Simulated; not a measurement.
# V_Br (site 2) in SrBr2 (Pnma), charge +1, part 2 of 2

One charge state (+1) of a vacancy in SrBr2 (Pnma), run in a cell of 72 host atoms with 1 Br taken out.

Plane-wave PAW DFT, PBEsol; relaxation and single points of a defect supercell at fixed charge in a uniform background.

So far: Starting point; Relaxation, PBEsol.

## Step 3: Single point

Level of this step: plane-wave PAW DFT, PBEsol; single point of a charged defect supercell on the structure relaxed with PBEsol; PAW set soft_1.

The relaxed structure is kept and the sampling changed to a 2×2×2 shifted mesh. This run also reports how far each state near the gap is spread.

The sampling is now a 2×2×2 shifted mesh.

The input, qp1.point/input.yaml:

```yaml
crystal:
  checkpoint: "../qp1.relax.run"
  host: checkpoint
total_charge: 1
basis:
  ecutwfc: 420
  xc_grid: 2
hamiltonian:
  xc: pbesol
  pseudopotentials: { kind: paw, paw: { folder: soft_1 }, xc_functional: pbe }
kpoints:
  mp_grid: { grid: [2, 2, 2], shift: [0.5, 0.5, 0.5] }
scf:
  occupations: { method: fermi_dirac, width: 0.01 }
  max_iter: 80
output:
  forces: true
  eigenvalues: true
  charged_corrections:
    epsilon: [3.26, 3.26, 3.29]
    static_epsilon: [6.43, 6.55, 6.35]
    defect_position: [0.390456, 0.583333, 0.308811]
  eigenstates: { localisation: true }
  populations: true
  band_densities: [{ bands: [v1, v1] }, { bands: [c1, c1] }]
  write_density: true
  write_potential: true
  volumetric_format: npy
checkpoint:
  read: "../qp1.relax.run"
  write: "../qp1.point.run"
  compress: false
  write_wavefunctions: false
  write_every: 100000
```

Launch:

```sh
dft run input.yaml --threads 4 --pin off --max-ram 15073MiB --backend cpu --events-out ev --progress --plain --runs-dir out
```

Numbers of over 12 decimals in the logs are rounded to 6 here.

Log:

```text
[...]
crystal.checkpoint: the structure is that of <dir>, a `relax` run, at its step 6: its result, under pbesol at a charge of 1 e; 71 atoms read, 0 with a starting moment; crystal.structure_sha256 for this input is
[...]
Crystal: 71 atoms, lattice volume = 2431.172 Å³
Basis set: ecut = 420 eV, 47533 PW (Γ), exchange–correlation on 160×192×216 points (8 copies of the dense FFT grid, shifted against one another)
Bands: 355, of which v1, the nominal top of the filled ones, is band 284 counted from 1 (283 counted from 0)
Symmetry: 1 space group operations
[...]
k-points: 4 of 8 (time reversal used)
[...]
iter 1 solved again at ethr=3.60e-7 eV; its pass at ethr=3.10e-3 eV (dr2=2.05e-3 eV) is discarded
SCF iter   1: F=—  HF=-212585.285078 eV  |F-HF|=—  |Δ(HF+E_count)|=         —  Δρ=9.25e-6  dr2=1.34e-6  ethr=3.60e-7  ⟨swp⟩=10.0  Hψ=14180  notcnv=0
eigensolver tolerance schedule: the retry pair's looser diagonalisation over-reported the residual by 1526.36 of it (diagonalisation noise at 0.22 of the residual, at the tolerance the schedule requests for it); [...]
[...]
SCF iter   2: F=—  HF=-212585.285329 eV  |F-HF|=—  |Δ(HF+E_count)|=   2.51e-4  Δρ=4.80e-6  dr2=4.03e-7  ethr=2.36e-10  ⟨swp⟩=3.0  Hψ=3692  notcnv=0
SCF iter   3: F=-212585.285329 eV  HF=-212585.285329 eV  |F-HF|=9.28e-9  |Δ(HF+E_count)|=   1.23e-7  Δρ=1.04e-6  dr2=3.11e-8  ethr=1.76e-11  ⟨swp⟩=12.5  Hψ=12712  notcnv=0
SCF 1 converged in 3 iterations: F = -212585.285329 eV  dr2 = 3.11e-8
[...]
SCF converged after 3 iterations
Free energy (F): -212585.285329 eV
[...]
Internal energy: -212585.285329 eV  (E = F + TS)
E sigma→0 (E₀):  -212585.285329 eV
Fermi energy:    4.978456 eV
[...]
--- Forces (eV/Å), atoms counted from 1 ---
  atom   1  Sr     0.00060487    -0.00024152     0.00268247
  atom   2  Sr    -0.00045679     0.00171677    -0.00128433
  [... 23 atoms left out ...]
  atom  26  Sr    -0.00002136    -0.00017921     0.00037363
  atom  27  Sr     0.00050482    -0.00033816     0.00080390
  atom  28  Sr     0.00092384    -0.00060459    -0.00018363
  atom  29  Br     0.00017199    -0.00025382    -0.00071850
  atom  30  Br     0.00131233    -0.00035892    -0.00020531
  [... 4 atoms left out ...]
  atom  35  Br    -0.00133005     0.00051728     0.00012795
  [... 11 atoms left out ...]
  atom  47  Br    -0.00015569     0.00002059     0.00101905
  [... 2 atoms left out ...]
  atom  50  Sr     0.00063723    -0.00069261     0.00043176
  [... 2 atoms left out ...]
  atom  53  Br    -0.00062922     0.00047940     0.00008396
  atom  54  Br    -0.00025993     0.00088780     0.00005709
  [... 17 atoms left out ...]
  max |Σ_I F_I| component: 3.89e-5 eV/Å
[...]
F Makov-Payne    = n/a  (the rows are of the electrons' constant alone; dft place-levels tells what screens the charge)
[...]
--- Band table (eV) ---
[...]
[... further k-points left out ...]
--- Löwdin populations: 71 sites ---
  site symbol       q [e]
     0     Sr      8.4047
     1     Sr      8.4015
  [... 23 atoms left out ...]
    25     Sr      8.3919
    26     Sr      8.3882
    27     Sr      8.3863
    28     Br      7.6785
    29     Br      7.6906
  [... 4 atoms left out ...]
    34     Br      7.6812
  [... 11 atoms left out ...]
    46     Br      7.6776
  [... 2 atoms left out ...]
    49     Sr      8.3882
  [... 2 atoms left out ...]
    52     Br      7.6785
    53     Br      7.6908
  [... 17 atoms left out ...]
  spilling = 0.009717 (of n_electrons = 568.000000)
--- Band densities, each state counted as filled ---
  window                                       electrons  max residual (eV)  cut levels
  bands: [v1, v1]                               2.000000             2.5e-9           0
  bands: [c1, c1]                               2.000000             4.3e-4           0
```

It took 4.3 min on 4 threads of Arm Neoverse V2, shared host; peak memory 12 GiB; 17 min of CPU time.

In the SCF lines HF is the Harris–Foulkes energy and dr2 the Hartree energy of the density residual, in eV; the loop may stop once dr2 is under the threshold and the program's other checks hold. Hψ counts applications of the Hamiltonian.

Under PBEsol at a 2×2×2 shifted mesh the largest force component on this structure is 0.00 eV/Å.

States next to the filling edge at the first k-point, on the run's own zero (eigenstates.tsv). The participation number counts the atoms that a state is spread over, of 71; bands count from 0.

```
spin  band  energy (eV)  occupation  participation  largest share on  share
both   278        2.563        2.00           31.4               Br7   0.08
both   279        2.587        2.00           25.3              Br71   0.09
both   280        2.600        2.00           23.6              Br42   0.10
both   281        2.614        2.00           19.4              Br66   0.12
both   282        2.630        2.00           12.8              Br19   0.21
both   283        2.678        2.00           26.7              Br21   0.11
both   284        7.279        0.00           20.3              Sr28   0.12
both   285        7.686        0.00           49.9              Sr27   0.05
both   286        7.761        0.00           46.7              Sr28   0.06
both   287        7.807        0.00           51.5              Sr27   0.04
both   288        7.835        0.00           50.6              Sr27   0.05
```

Under PBEsol at the first k-point of a 2×2×2 shifted mesh, the highest filled state is spread over 27 of 71 atoms, and the lowest empty one, 4.60 eV above it, is spread over 20 of 71 atoms.

Löwdin populations of the atoms near the centre, and their excess over far atoms of the same element, which can also hold differences between inequivalent host sites (the log counts sites from 0):

```
atom  distance from the centre (Å)  electrons  excess
Br54                          3.31      7.691   0.014
Br30                          3.32      7.691   0.014
Sr28                          3.38      8.386  -0.019
Sr50                          3.40      8.388  -0.018
Sr27                          3.41      8.388  -0.018
Sr26                          3.42      8.392  -0.014
Br35                          3.67      7.681   0.005
Br53                          3.71      7.678   0.002
```

Smooth density of the highest filled band in the ac plane at fractional y = 0.583, through the centre, with atoms of Sr and Br within 0.45 Å of it.

Ten even steps from '0' (-0.04 × 1e-2 Å⁻³) to '9' (2.90 × 1e-2 Å⁻³), each cell a mean:
```
00000000000000000000000000000110
00000000000000000000000000110000
00000000000000000000000000010000
00000000012210000000000000000000
00000000012101210000000000000000
00000000000001110000000000001210
00000000000000000000000012204973
00000000000000000000000026940563
00000000000000000000000013551000
00000000000000000000000000100000
00000000000000000000000000000000
00000000000000000000000000000000
00000000000000000000000000000100
00000000000000000000000000000000
00000000000000000000000000001000
00000000000000000000000000000000
00000000000000000000000000000000
00000000000000000000000000000000
00000000000000000000000000000000
00000000000000000000000000000000
00000000000000000000000000000000
00000000000000000000000000000000
00000000000000000000000000000000
00000000000000000000000000000000
```
Columns run along a (11.2 Å), rows up along c (15.4 Å). Atoms in or near the plane, at fractional coordinates: Sr at (0.16, 0.45), Sr at (0.69, 0.32), Br at (0.89, 0.19), Br at (0.89, 0.45), Br at (0.37, 0.07), Sr at (0.17, 0.93), Sr at (0.67, 0.82), Br at (0.39, 0.81), Br at (0.87, 0.69), Br at (0.89, 0.94), Br at (0.38, 0.56).

Smooth density of the lowest empty band in the ac plane at fractional y = 0.583, through the centre, with atoms of Sr and Br within 0.45 Å of it.

Ten steps, logarithmic in the rise over the least value, from '_' (0.00 × 1e-2 Å⁻³) to '@' (3.65 × 1e-2 Å⁻³), each cell a mean:
```
__....__::==::::==++****++++==--::..................::----==--..
__::----..----..--========----::::........................::--..
..::----::..::....::::::::..............______..............____
..........__________..------::..__....__..::::__..........______
____________________::--::::::..________..::::__..........______
________..........__..::--::..____....__....____........________
______......::::::::::::::::..........______________..........__
____......::::------====----::::......____________..::::::::::__
........::::::::------==----::....__________________..::::..____
::::::::::::........::::::::..____________________________....::
--======--::______::====--==--..______________________..::::----
==++****++..--::....--======::____....__________________..::----
--++**##++==++----========----------::::..____......::--::----..
__..::--======**########**********++++==::__......::--==--====::
______::--::++##%%%%%%%%##############**--==++::--==--::::----..
________..--++####%%%%%%%%%%%%%%@@@@@@%%++**##++%%%%**++--..____
______..::--++**##%%%%%%@@@@@@@@@@@@@@@@**++**##@@%%##++--::..__
____....::==++**##%%%%@@@@@@@@@@@@@@@@##++++**----====::....____
____..::::--++**####%%%%@@@@@@%%%%%%##++--..::..__..--======--..
____....::--==++++**############****++--::..____..::==--..::::..
..........::::::::::--====----====----::......________....::::..
::............____==**####**==____......................::::::::
..................::==------::______........................::::
......______..::====++****++--::..................______....____
```
Columns run along a (11.2 Å), rows up along c (15.4 Å). Atoms in or near the plane, at fractional coordinates: Sr at (0.16, 0.45), Sr at (0.69, 0.32), Br at (0.89, 0.19), Br at (0.89, 0.45), Br at (0.37, 0.07), Sr at (0.17, 0.93), Sr at (0.67, 0.82), Br at (0.39, 0.81), Br at (0.87, 0.69), Br at (0.89, 0.94), Br at (0.38, 0.56).

Valence density in the ac plane at fractional y = 0.583, through the centre, with atoms of Sr and Br within 0.45 Å of it. It is the smooth field of the valence electrons, not physical close to the nuclei.

Ten even steps from '_' (0.0 e/Å³) to '@' (2.5 e/Å³), each cell a mean:
```
______::**####--..________________________________..::==------..
____..++@@%%@@##::________________________________..----..::==::
______::++****--..____......____________..::..______..------::..
__________________..::--------..____..==%%%%%%++..______________
__________________..----__::==::____..++@@%%@@**..______________
____________________::------::..______..--==--..____........____
__________________________________________________::------==::..
__________________________________________________::==::..----..
______________________......______________________..::----::..__
__________________..--------::..________________________________
__________________::==::__----..________________________________
______..::--::..__..::------::________________________..::::..__
____..**@@%%@@++..________________________________..::==::--==::
____..++@@%%%%==..________________________________..--==..::==::
______..::--::____________________________..::..____..::--::::__
______________________________________..++%%%%%%==..____________
______________________________________::**@@%%@@++..____________
________________________________________..--==--..____......____
__________________________________________________..::==------..
__________________________________________________..----__::==::
____________________..::::..________________________..------::..
__________________::------==::..________________________________
__________________::==::..==--..________________________________
__________________..::----::..________________________........__
```
Columns run along a (11.2 Å), rows up along c (15.4 Å). Atoms in or near the plane, at fractional coordinates: Sr at (0.16, 0.45), Sr at (0.69, 0.32), Br at (0.89, 0.19), Br at (0.89, 0.45), Br at (0.37, 0.07), Sr at (0.17, 0.93), Sr at (0.67, 0.82), Br at (0.39, 0.81), Br at (0.87, 0.69), Br at (0.89, 0.94), Br at (0.38, 0.56).

From the caveats of place-levels on the PBEsol run of this state at a 2×2×2 shifted mesh, each cut to its opening words:

- charge +1: it parts from the run at its places by a charge that spreads by about 2 Å along one vector (1.9 Å or more is wide), by its potential at epsilon [3.26, 3.26, [...]
- charge +1: its displacements don't fall off away from the defect: farther atoms stand 0.057 Å off the host's places

## Step 4: Outcome

| Item | Value |
| --- | --- |
| charge | +1 |
| total moment | none, the run has no spin polarisation |
| energy gained in the first finished relaxation of this state as set up | 0.99 eV, from the randomly displaced start |
| largest displacement from the ideal sites | 0.49 Å |
| atoms nearest to the centre | Br 3.31, Br 3.32, Sr 3.38, Sr 3.40, Sr 3.41, Sr 3.42 Å |
| highest filled state at the first k-point | spread over 27 of 71 atoms |
| lowest empty state at the first k-point | 4.60 eV above it, spread over 20 of 71 atoms |

What this shows: At charge +1 the cell relaxes by 0.99 eV from its start (a figure that depends in part on that start) in its first finished relaxation; after the last one (PBEsol) atoms stand up to 0.49 Å from the ideal sites; at the first k-point the highest filled state is spread over 27 of 71 atoms and the lowest empty one lies 4.60 eV above it. place-levels (PBEsol) holds charge +1 at 0 μB, and puts (+1/0) at 3.64 eV above the valence top, with a gap of 4.42 eV. The energy fell by 0.988 eV from the randomly displaced start; against the sites as typed, Br54 ends farthest off, by 0.49 Å, once the mean shift is taken out. Against a neutral run at the same places, place-levels reads the difference in charge as wide (2.01 Å where it is widest against the cell, wide from 1.94 Å); the carrier so read can be that of either run. What this leaves open: PBEsol makes the gap too small and tends to spread out bound carriers.

[Logs are printed without paths, hosts, clocks, repeated set-up lines and the standing remarks that a program may print on its own settings, such as how far it seeks lower states.]

[Hosts, paths, dates, database ids (printed as entryN), source tags and the programs' standing remarks are cut or masked in the printed files.]

[A defect's name tells the site on which it was built; relaxed atoms can leave that site.]

[For some hosts the program warned that the k-mesh of the response run may be too coarse for force constants and the static dielectric constant; such warnings are not shown here.]
